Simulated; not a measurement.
# V_F in MgF2 (P4_2/mnm), charge 0

One charge state (0) of a vacancy in MgF2 (P4_2/mnm), run in a cell of 72 host atoms with 1 F taken out.

Program: an electronic-structure code. Level of theory: plane-wave PAW DFT, PBEsol; relaxation and single points of a defect supercell. Results are calculated unless marked as measured.

### 1. Set-up

The cell holds 71 atoms: 24 Mg and 47 F. Cell: a = 9.418 Å, b = 9.418 Å, c = 9.329 Å, α = 90.0°, β = 90.0°, γ = 90.0°. It derives from MgF2 (space group P4_2/mnm). Nearest the centre at fractional (0.402, 0.598, 0.500): Mg25 at 2.02 Å, Mg67 at 2.03 Å, Mg61 at 2.03 Å, F47 at 2.62 Å, F70 at 2.87 Å, F15 at 2.87 Å, F9 at 2.87 Å, F64 at 2.87 Å.

Coordinates:

```xyz
71
Lattice="9.4179 0.0000 0.0000 0.0000 9.4179 0.0000 0.0000 0.0000 9.3288" Properties=species:S:1:pos:R:3 pbc="T T T"
Mg    2.3545    2.3545    1.5548
Mg    0.0000    0.0000    0.0000
F     3.2800    3.2800    0.0000
F     3.7835    0.9255    1.5548
F     1.4290    1.4290    0.0000
F     0.9255    3.7835    1.5548
Mg    2.3545    2.3545    4.6644
Mg    0.0000    0.0000    3.1096
F     3.2800    3.2800    3.1096
F     3.7835    0.9255    4.6644
F     1.4290    1.4290    3.1096
F     0.9255    3.7835    4.6644
Mg    2.3545    2.3545    7.7740
Mg    0.0000    0.0000    6.2192
F     3.2800    3.2800    6.2192
F     3.7835    0.9255    7.7740
F     1.4290    1.4290    6.2192
F     0.9255    3.7835    7.7740
Mg    2.3545    7.0634    1.5548
Mg    0.0000    4.7090    0.0000
F     3.2800    7.9889    0.0000
F     3.7835    5.6344    1.5548
F     1.4290    6.1380    0.0000
F     0.9255    8.4924    1.5548
Mg    2.3545    7.0634    4.6644
Mg    0.0000    4.7090    3.1096
F     3.2800    7.9889    3.1096
F     1.4290    6.1380    3.1096
F     0.9255    8.4924    4.6644
Mg    2.3545    7.0634    7.7740
Mg    0.0000    4.7090    6.2192
F     3.2800    7.9889    6.2192
F     3.7835    5.6344    7.7740
F     1.4290    6.1380    6.2192
F     0.9255    8.4924    7.7740
Mg    7.0634    2.3545    1.5548
Mg    4.7090    0.0000    0.0000
F     7.9889    3.2800    0.0000
F     8.4924    0.9255    1.5548
F     6.1380    1.4290    0.0000
F     5.6344    3.7835    1.5548
Mg    7.0634    2.3545    4.6644
Mg    4.7090    0.0000    3.1096
F     7.9889    3.2800    3.1096
F     8.4924    0.9255    4.6644
F     6.1380    1.4290    3.1096
F     5.6344    3.7835    4.6644
Mg    7.0634    2.3545    7.7740
Mg    4.7090    0.0000    6.2192
F     7.9889    3.2800    6.2192
F     8.4924    0.9255    7.7740
F     6.1380    1.4290    6.2192
F     5.6344    3.7835    7.7740
Mg    7.0634    7.0634    1.5548
Mg    4.7090    4.7090    0.0000
F     7.9889    7.9889    0.0000
F     8.4924    5.6344    1.5548
F     6.1380    6.1380    0.0000
F     5.6344    8.4924    1.5548
Mg    7.0634    7.0634    4.6644
Mg    4.7090    4.7090    3.1096
F     7.9889    7.9889    3.1096
F     8.4924    5.6344    4.6644
F     6.1380    6.1380    3.1096
F     5.6344    8.4924    4.6644
Mg    7.0634    7.0634    7.7740
Mg    4.7090    4.7090    6.2192
F     7.9889    7.9889    6.2192
F     8.4924    5.6344    7.7740
F     6.1380    6.1380    6.2192
F     5.6344    8.4924    7.7740
```

Screening for the image-charge correction: ε∞ = (2.03, 2.03, 2.06), ε0 = (5.73, 5.73, 4.84), from a response run on this crystal (DFPT, PBEsol) at that run's own cell.

The relaxed host is scaled by +1.5 % along all axes; the dielectric constants are those of the unstrained host.

The cell's shortest repeat is 9.3 Å.

The run is spin-polarised, with the moment locked to 1 μB.

### 2. Geometry, PBEsol

Random displacements of about 0.05 Å break the site symmetry at the start, so that the relaxation can reach a distorted minimum if there is one. Forces are taken at one point at (¼, ¼, ¼). The electron count is odd, so at least one spin is unpaired; this run locks the moment at 1 μB.

File q0_M1.relax/input.yaml:

```yaml
crystal:
  lattice:
    - [4.70895914, 0.0, 0.0]
    - [0.0, 4.70895914, 0.0]
    - [0.0, 0.0, 3.1095958]
  atoms:
    - { symbol: Mg, position: [0.5, 0.5, 0.5] }
    - { symbol: Mg, position: [0.0, 0.0, 0.0] }
    - { symbol: F, position: [0.69653738, 0.69653738, 0.0] }
    - { symbol: F, position: [0.80346262, 0.19653738, 0.5] }
    - { symbol: F, position: [0.30346262, 0.30346262, 0.0] }
    - { symbol: F, position: [0.19653738, 0.80346262, 0.5] }
  supercell: [2, 2, 3]
  defects: [{ vacancy: 27 }]
basis:
  ecutwfc: 420
  xc_grid: 2
hamiltonian:
  xc: pbesol
  pseudopotentials: { kind: paw, paw: { folder: soft_1 }, xc_functional: pbe }
kpoints:
  mp_grid: { grid: [1, 1, 1], shift: [0.25, 0.25, 0.25] }
magnetization:
  spin_polarized: true
  initial_magnetization: 1
  spin_locking: { lock_magnetization: hard }
scf:
  occupations: { method: fixed }
  max_iter: 80
output:
  forces: true
  charged_corrections: { epsilon: [2.03, 2.03, 2.06], static_epsilon: [5.73, 5.73, 4.84] }
relax:
  f_tol: 0.02
  max_steps: 80
  random_displacement: { amplitude: 0.05, seed: 1839 }
checkpoint:
  write: "../q0_M1.relax.run"
  compress: false
  write_wavefunctions: true
  write_every: 100000
```

On the command line:

```sh
$ dft run input.yaml --threads 4 --pin off --max-ram 7536MiB --backend cpu --events-out ev --progress --plain --runs-dir out
```

Numbers of over 12 decimals in the logs are rounded to 6 here.

The log of the run:

```text
[... repeated set-up lines and file paths are left out, and long positions are rounded to six places ...]
Engine: dft, aarch64-unknown-linux-gnu
Pseudopotentials: kind: paw
Pseudopotential: Mg, paw, valence charge 10, recommended cutoff 420 eV (normal), soft_1/Mg.paw
Pseudopotential: F, paw, valence charge 7, recommended cutoff 420 eV (normal), soft_1/F.paw
Functional definition: PBEsol
  exchange = pbesol_x
  correlation = pbesol_c
Crystal: 71 atoms, lattice volume = 827.437 Å³
Basis set: ecut = 420 eV, 16167 PW (Γ), exchange–correlation on 128×128×128 points (8 copies of the dense FFT grid, shifted against one another)
Bands: 356, of which v1, the nominal top of the filled ones, is band 285 counted from 1 (284 counted from 0)
Symmetry: 1 space group operations
k-points: 1
Non-local potential: Mg, projectors of the file, l = 0: 3, l = 1: 2, l = 2: 1
Non-local potential: F, projectors of the file, l = 0: 2, l = 1: 2, l = 2: 1
PAW form: soft (Blöchl's): semilocal exchange-correlation on the pseudo side does not see the compensation charge
PAW frozen core: Mg, regenerated for the run's functional, and the local potential with it (the file was generated under x = pbe(κ = 0.804, μ = 0.219515), c = pbe(β = 0.066725))
PAW frozen core: F, regenerated for the run's functional, and the local potential with it (the file was generated under x = pbe(κ = 0.804, μ = 0.219515), c = pbe(β = 0.066725))
PAW one-centre angular grid: Mg, 110 points (default); XC on 64 Gauss nodes
PAW one-centre angular grid: F, 110 points (default); XC on 64 Gauss nodes
Initial density: superposition of atomic densities (chi_scale 0.1, normalization cell, long waves kept (reshape's long-wave potential 0.36 eV rms))
Starting moments: Σ|m| = 1 μB on 71 of 71 sites
Initial wavefunctions: pseudopotential atomic-orbital guess
Functional: x = pbesol(κ = 0.804, μ = 0.123457), c = pbesol(β = 0.046)
SCF iter   1: F=—  HF=-83651.287372 eV  |F-HF|=—  |Δ(HF+E_count)|=         —  Δρ=5.94e-2 (↑5.84e-2 ↓5.94e-2)  dr2=7.68e1  dr2_m=8.67e-2  M=1.000 μB ∫|m|=1.049 μB  β_m=0.30  ethr=3.10e-3  ⟨swp⟩=4.0  Hψ=2116  notcnv=0  defer=136
preconditioner: auto → Resta (q_TF=auto, 2.563 Å⁻¹)  ε∞=3.0  [insulator: Δε(μ)=2.787 eV  Ē_g=17.682 eV  n_scr=250 (ndim 8)  ℏωp=25.1 eV  f_vac=0.012  ε∞_Penn≈3.0]
spin=Collinear: Resta preconditioning applied to the charge; magnetization (m = ρ↑ − ρ↓) channel mixes plain (no charge-response kernel on spin).
SCF iter   2: F=—  HF=-83633.569505 eV  |F-HF|=—  |Δ(HF+E_count)|=    1.77e1  Δρ=3.40e-2 (↑3.29e-2 ↓3.40e-2)  dr2=2.88e1  dr2_m=4.63e-2  M=1.000 μB ∫|m|=1.037 μB  β_m=0.48  ethr=3.10e-3  ⟨swp⟩=2.0  Hψ=1292  notcnv=0  defer=132
SCF iter   3: F=—  HF=-83626.041184 eV  |F-HF|=—  |Δ(HF+E_count)|=    7.53e0  Δρ=1.05e-2 (↑1.01e-2 ↓1.05e-2)  dr2=4.02e0  dr2_m=4.90e-3  M=1.000 μB ∫|m|=1.044 μB  β_m=0.62  ethr=3.10e-3  ⟨swp⟩=3.0  Hψ=1210  notcnv=0  defer=138
SCF iter   4: F=—  HF=-83625.152221 eV  |F-HF|=—  |Δ(HF+E_count)|=   8.89e-1  Δρ=2.30e-3 (↑2.21e-3 ↓2.30e-3)  dr2=1.89e-1  dr2_m=2.56e-4  M=1.000 μB ∫|m|=1.018 μB  β_m=0.71  ethr=7.06e-4  ⟨swp⟩=3.0  Hψ=1170  notcnv=0  defer=136
SCF iter   5: F=—  HF=-83625.168776 eV  |F-HF|=—  |Δ(HF+E_count)|=   1.66e-2  Δρ=8.01e-4 (↑7.86e-4 ↓8.01e-4)  dr2=1.46e-2  dr2_m=5.52e-5  M=1.000 μB ∫|m|=1.013 μB  β_m=0.86  ethr=3.32e-5  ⟨swp⟩=4.0  Hψ=1438  notcnv=0  defer=139
SCF iter   6: F=—  HF=-83625.181128 eV  |F-HF|=—  |Δ(HF+E_count)|=   1.24e-2  Δρ=6.08e-4 (↑6.07e-4 ↓6.08e-4)  dr2=6.73e-3  dr2_m=8.18e-7  M=1.000 μB ∫|m|=1.013 μB  β_m=0.71  ethr=2.57e-6  ⟨swp⟩=2.5  Hψ=963  notcnv=0  defer=139
SCF iter   7: F=—  HF=-83625.181866 eV  |F-HF|=—  |Δ(HF+E_count)|=   7.39e-4  Δρ=7.86e-5 (↑7.59e-5 ↓7.86e-5)  dr2=1.26e-4  dr2_m=4.86e-7  M=1.000 μB ∫|m|=1.013 μB  β_m=0.85  ethr=1.18e-6  ⟨swp⟩=2.0  Hψ=1093  notcnv=0  defer=139
SCF iter   8: F=—  HF=-83625.182136 eV  |F-HF|=—  |Δ(HF+E_count)|=   2.70e-4  Δρ=2.01e-5 (↑2.01e-5 ↓1.86e-5)  dr2=7.67e-6  dr2_m=6.41e-8  M=1.000 μB ∫|m|=1.013 μB  β_m=0.84  ethr=2.22e-8  ⟨swp⟩=2.0  Hψ=959  notcnv=0  defer=139
SCF iter   9: F=-83625.182139 eV  HF=-83625.182141 eV  |F-HF|=1.30e-6  |Δ(HF+E_count)|=   4.70e-6  Δρ=1.20e-5 (↑1.20e-5 ↓1.19e-5)  dr2=2.63e-6  dr2_m=1.03e-8  M=1.000 μB ∫|m|=1.013 μB  ethr=1.35e-9  ⟨swp⟩=3.0  Hψ=1666  notcnv=0
SCF 1 converged in 9 iterations: F = -83625.182139 eV  dr2 = 2.63e-6
  greatest PAW one-centre occupation: 1.000 electrons in one spin orbital (limit 2), on the Mg atom at site 60 (counted from 0), in its partial waves of l = 0
relax step   1: F+E_penalty+E_count = -83625.18213945 eV  Δ(F+E_penalty+E_count) = +0.000e0 eV  max|allowed force component| = 8.559e-1 eV/Å  Δτ_max = 0.0000 Å  (9 SCF iters, dr2 threshold 1.00e-5 eV, accepted)
[... the SCF cycles and remarks between the steps are left out from here to the last step ...]
relax step   2: F+E_penalty+E_count = -83625.58411055 eV  Δ(F+E_penalty+E_count) = -4.020e-1 eV  max|allowed force component| = 5.832e-1 eV/Å  Δτ_max = 0.0495 Å  (5 SCF iters, dr2 threshold 4.58e-5 eV, accepted)
relax step   3: F+E_penalty+E_count = -83625.92505106 eV  Δ(F+E_penalty+E_count) = -3.409e-1 eV  max|allowed force component| = 1.705e-2 eV/Å  Δτ_max = 0.0510 Å  (6 SCF iters, dr2 threshold 2.13e-5 eV, accepted)
iter 1 solved again at ethr=7.39e-10 eV; its pass at ethr=3.10e-3 eV (dr2=4.21e-6 eV) is discarded
SCF iter   1: F=—  HF=-83625.925051 eV  |F-HF|=—  |Δ(HF+E_count)|=         —  Δρ=1.27e-5 (↑1.27e-5 ↓1.26e-5)  dr2=4.20e-6  dr2_m=1.72e-8  M=1.000 μB ∫|m|=1.012 μB  β_m=0.30  ethr=7.39e-10  ⟨swp⟩=1.0  Hψ=1730  notcnv=0  defer=133
SCF iter   2: F=—  HF=-83625.925051 eV  |F-HF|=—  |Δ(HF+E_count)|=   3.25e-7  Δρ=8.69e-6 (↑8.69e-6 ↓8.65e-6)  dr2=2.31e-6  dr2_m=9.21e-9  M=1.000 μB ∫|m|=1.012 μB  β_m=0.65  ethr=7.39e-10  ⟨swp⟩=1.5  Hψ=581  notcnv=0  defer=133
SCF iter   3: F=—  HF=-83625.925052 eV  |F-HF|=—  |Δ(HF+E_count)|=   9.52e-7  Δρ=2.60e-6 (↑2.60e-6 ↓2.57e-6)  dr2=1.83e-7  dr2_m=1.45e-10  M=1.000 μB ∫|m|=1.012 μB  β_m=0.64  ethr=4.07e-10  ⟨swp⟩=2.0  Hψ=990  notcnv=0  defer=133
SCF iter   4: F=-83625.925052 eV  HF=-83625.925052 eV  |F-HF|=5.14e-9  |Δ(HF+E_count)|=   6.43e-8  Δρ=7.92e-7 (↑7.72e-7 ↓7.92e-7)  dr2=1.66e-8  dr2_m=7.55e-11  M=1.000 μB ∫|m|=1.012 μB  ethr=1.76e-11  ⟨swp⟩=3.0  Hψ=1824  notcnv=0
SCF 4 converged in 4 iterations: F = -83625.925052 eV  dr2 = 1.66e-8
relax step   4: F+E_penalty+E_count = -83625.92505200 eV  Δ(F+E_penalty+E_count) = -9.415e-7 eV  max|allowed force component| = 1.695e-2 eV/Å  Δτ_max = 0.0000 Å  (4 SCF iters, accepted)
NSCF: frozen V_eff on 1 k-points
the band table was solved once a step of the walk had ended and its energy, with any forces and stress, was formed, with the checks that follow a solve (2970 applications of the Hamiltonian). They found nothing against the state; [...]
SCF converged after 4 iterations
Magnetization: 1.0000 μB (285.0000 up, 284.0000 down)
Absolute magnetization: 1.0100 μB (∫|ρ↑−ρ↓|, with the PAW one-centre terms)
Spin contamination: 0.0009 ħ² per cell (⟨S²⟩ above its minimum at these occupations)
Per-site moments (μB) at R_I (Å): [(0.000411472, 0.835652), (6.0733596777434574e-5, 0.834530), (0.000387372, 0.835652), [... 68 left out ...]
Free energy (F): -83625.925052 eV
Harris-Foulkes:  -83625.925052 eV  (|F-HF|=5.14e-9)
Internal energy: -83625.925052 eV  (E = F + TS)
E sigma→0 (E₀):  -83625.925052 eV
Fermi energy:    6.866877 (↑ 6.866877, ↓ 1.590646) eV
--- Per-component energies (eV) ---
  E_band       = -10153.619417
  E_kinetic    = 11021.955846
  E_local      = -67445.720448  (includes V_loc(G=0)·N_el)
  E_nonlocal   = 8796.696973
  E_hartree    = 23686.244057
  E_xc         = -4222.113797
  E_vxc        = -5452.903734  (∫ρ·V_xc dr)
  E_paw        = -16277.590340  (= ΣΔE_a)
  E_vpaw       = -4446.168763  (= ΣTr[D̂ρ^β])
  E_aug_tail   = 0.034789  (compensation charges beyond the density's cutoff)
  E_ewald      = -39188.839632
  E_core_change = 3.407501  (= ΣΔE_core)
  E_smearing   = -0.000000  (= −TS)
  E_closure    = 0.000000  (closes the sum)
  Σ components = -83625.925052   (vs F -83625.925052, Δ=0.00e0)
--- Forces (eV/Å), atoms counted from 1 ---
  atom   1  Mg    -0.00601251    -0.00131501    -0.00055159
  atom   2  Mg    -0.00383907    -0.00655098     0.00374501
  [... 12 atoms left out ...]
  atom  15  F      0.00296068     0.00126110    -0.00098611
  [... 9 atoms left out ...]
  atom  25  Mg     0.00796060    -0.00664640    -0.00020430
  [... 1 atom left out ...]
  atom  27  F      0.00356139     0.00731080    -0.00246681
  atom  28  F     -0.00714910    -0.00227529    -0.00442736
  [... 3 atoms left out ...]
  atom  32  F      0.00389058     0.00489161    -0.00365860
  [... 1 atom left out ...]
  atom  34  F     -0.00837157    -0.00069595    -0.00104505
  [... 12 atoms left out ...]
  atom  47  F      0.01021933    -0.01455620     0.00305621
  [... 13 atoms left out ...]
  atom  61  Mg    -0.01503509     0.00995539     0.00762735
  [... 2 atoms left out ...]
  atom  64  F      0.00793587     0.00268197    -0.00884728
  [... 2 atoms left out ...]
  atom  67  Mg    -0.01119348     0.00882427    -0.00780789
  [... 4 atoms left out ...]
  max |Σ_I F_I| component: 7.07e-5 eV/Å
--- Band table (eV) ---
  k-point 0 ↑: bands = ["-69.0708", "-69.0406", "-69.0386", "-68.9577", [... 348 left out ...] "16.8351", "16.9022", "16.9258", "16.9573"]
  k-point 0 ↓: bands = ["-69.0522", "-69.0201", "-69.0183", "-68.9568", [... 348 left out ...] "16.8695", "16.9278", "16.9443", "16.9921"]
--- Relaxed structure (4 steps of the walk, 4 accepted, 0 SCFs on fresh bases) ---
  F+E_penalty+E_count = -83625.92505200 eV   max|allowed force component| = 1.695e-2 eV/Å
  atoms:
    - { symbol: Mg, position: [0.249531, 0.249066, 0.166675] }
    - { symbol: Mg, position: [0.000325, -0.001042, 7.531382339563073e-5] }
    [... 12 atoms left out ...]
    - { symbol: F, position: [0.347874, 0.346662, 0.667754] }
    [... 9 atoms left out ...]
    - { symbol: Mg, position: [0.246006, 0.752871, 0.500267] }
    [... 1 atom left out ...]
    - { symbol: F, position: [0.346689, 0.847674, 0.333693] }
    - { symbol: F, position: [0.151047, 0.652283, 0.333736] }
    [... 3 atoms left out ...]
    - { symbol: F, position: [0.346579, 0.847858, 0.666863] }
    [... 1 atom left out ...]
    - { symbol: F, position: [0.151124, 0.652126, 0.666764] }
    [... 12 atoms left out ...]
    - { symbol: F, position: [0.596443, 0.402784, 0.500110] }
    [... 13 atoms left out ...]
    - { symbol: Mg, position: [0.501910, 0.497221, 0.330171] }
    [... 2 atoms left out ...]
    - { symbol: F, position: [0.652165, 0.651219, 0.332634] }
    [... 2 atoms left out ...]
    - { symbol: Mg, position: [0.501715, 0.497296, 0.670092] }
    [... 4 atoms left out ...]
```

Elapsed: 1.7 min, on 4 threads of Arm Neoverse V1, shared host; peak memory 3.2 GiB; 6.7 min of CPU time.

The steps of the relaxation:

| step | energy less that of the first step (eV) | largest force component (eV/Å) |
| --- | --- | --- |
| 1 | 0.0000 | 0.8558 |
| 2 | -0.4020 | 0.5832 |
| 3 | -0.7429 | 0.0170 |
| 4 | -0.7429 | 0.0169 |

The atoms that moved most (Å, from the sites as typed, ahead of the random displacement, the mean shift of all atoms taken out):

| atom | dx | dy | dz | length |
| --- | --- | --- | --- | --- |
| Mg25 | -0.034 | 0.034 | 0.001 | 0.048 |
| Mg61 | 0.021 | -0.020 | -0.031 | 0.042 |
| Mg67 | 0.020 | -0.019 | 0.031 | 0.041 |
| F29 | -0.018 | 0.019 | 0.000 | 0.026 |
| F47 | -0.014 | 0.017 | 0.000 | 0.022 |
| F33 | 0.008 | -0.010 | 0.016 | 0.021 |
| F22 | 0.009 | -0.010 | -0.015 | 0.020 |
| F41 | 0.005 | -0.005 | -0.015 | 0.017 |

The largest force component ends at 0.0169 eV/Å, within the tolerance of 0.02 eV/Å. The energy fell by 0.74 eV, counted from the randomly displaced start.

Neighbours of the ideal centre at the end:

| atom | distance (Å) |
| --- | --- |
| Mg25 | 2.067 |
| Mg61 | 2.075 |
| Mg67 | 2.076 |
| F47 | 2.599 |
| F27 | 2.862 |
| F32 | 2.867 |
| F28 | 2.870 |
| F34 | 2.872 |
| F64 | 2.872 |
| F70 | 2.874 |
| F9 | 2.881 |
| F15 | 2.885 |

[end of part 1 of 2]

[Logs are printed without paths, hosts, clocks, repeated set-up lines and the standing remarks that a program may print on its own settings, such as how far it seeks lower states.]

[Hosts, paths, dates, database ids (printed as entryN), source tags and the programs' standing remarks are cut or masked in the printed files.]

[A defect's name tells the site on which it was built; relaxed atoms can leave that site.]

[For some hosts the program warned that the k-mesh of the response run may be too coarse for force constants and the static dielectric constant; such warnings are not shown here.]
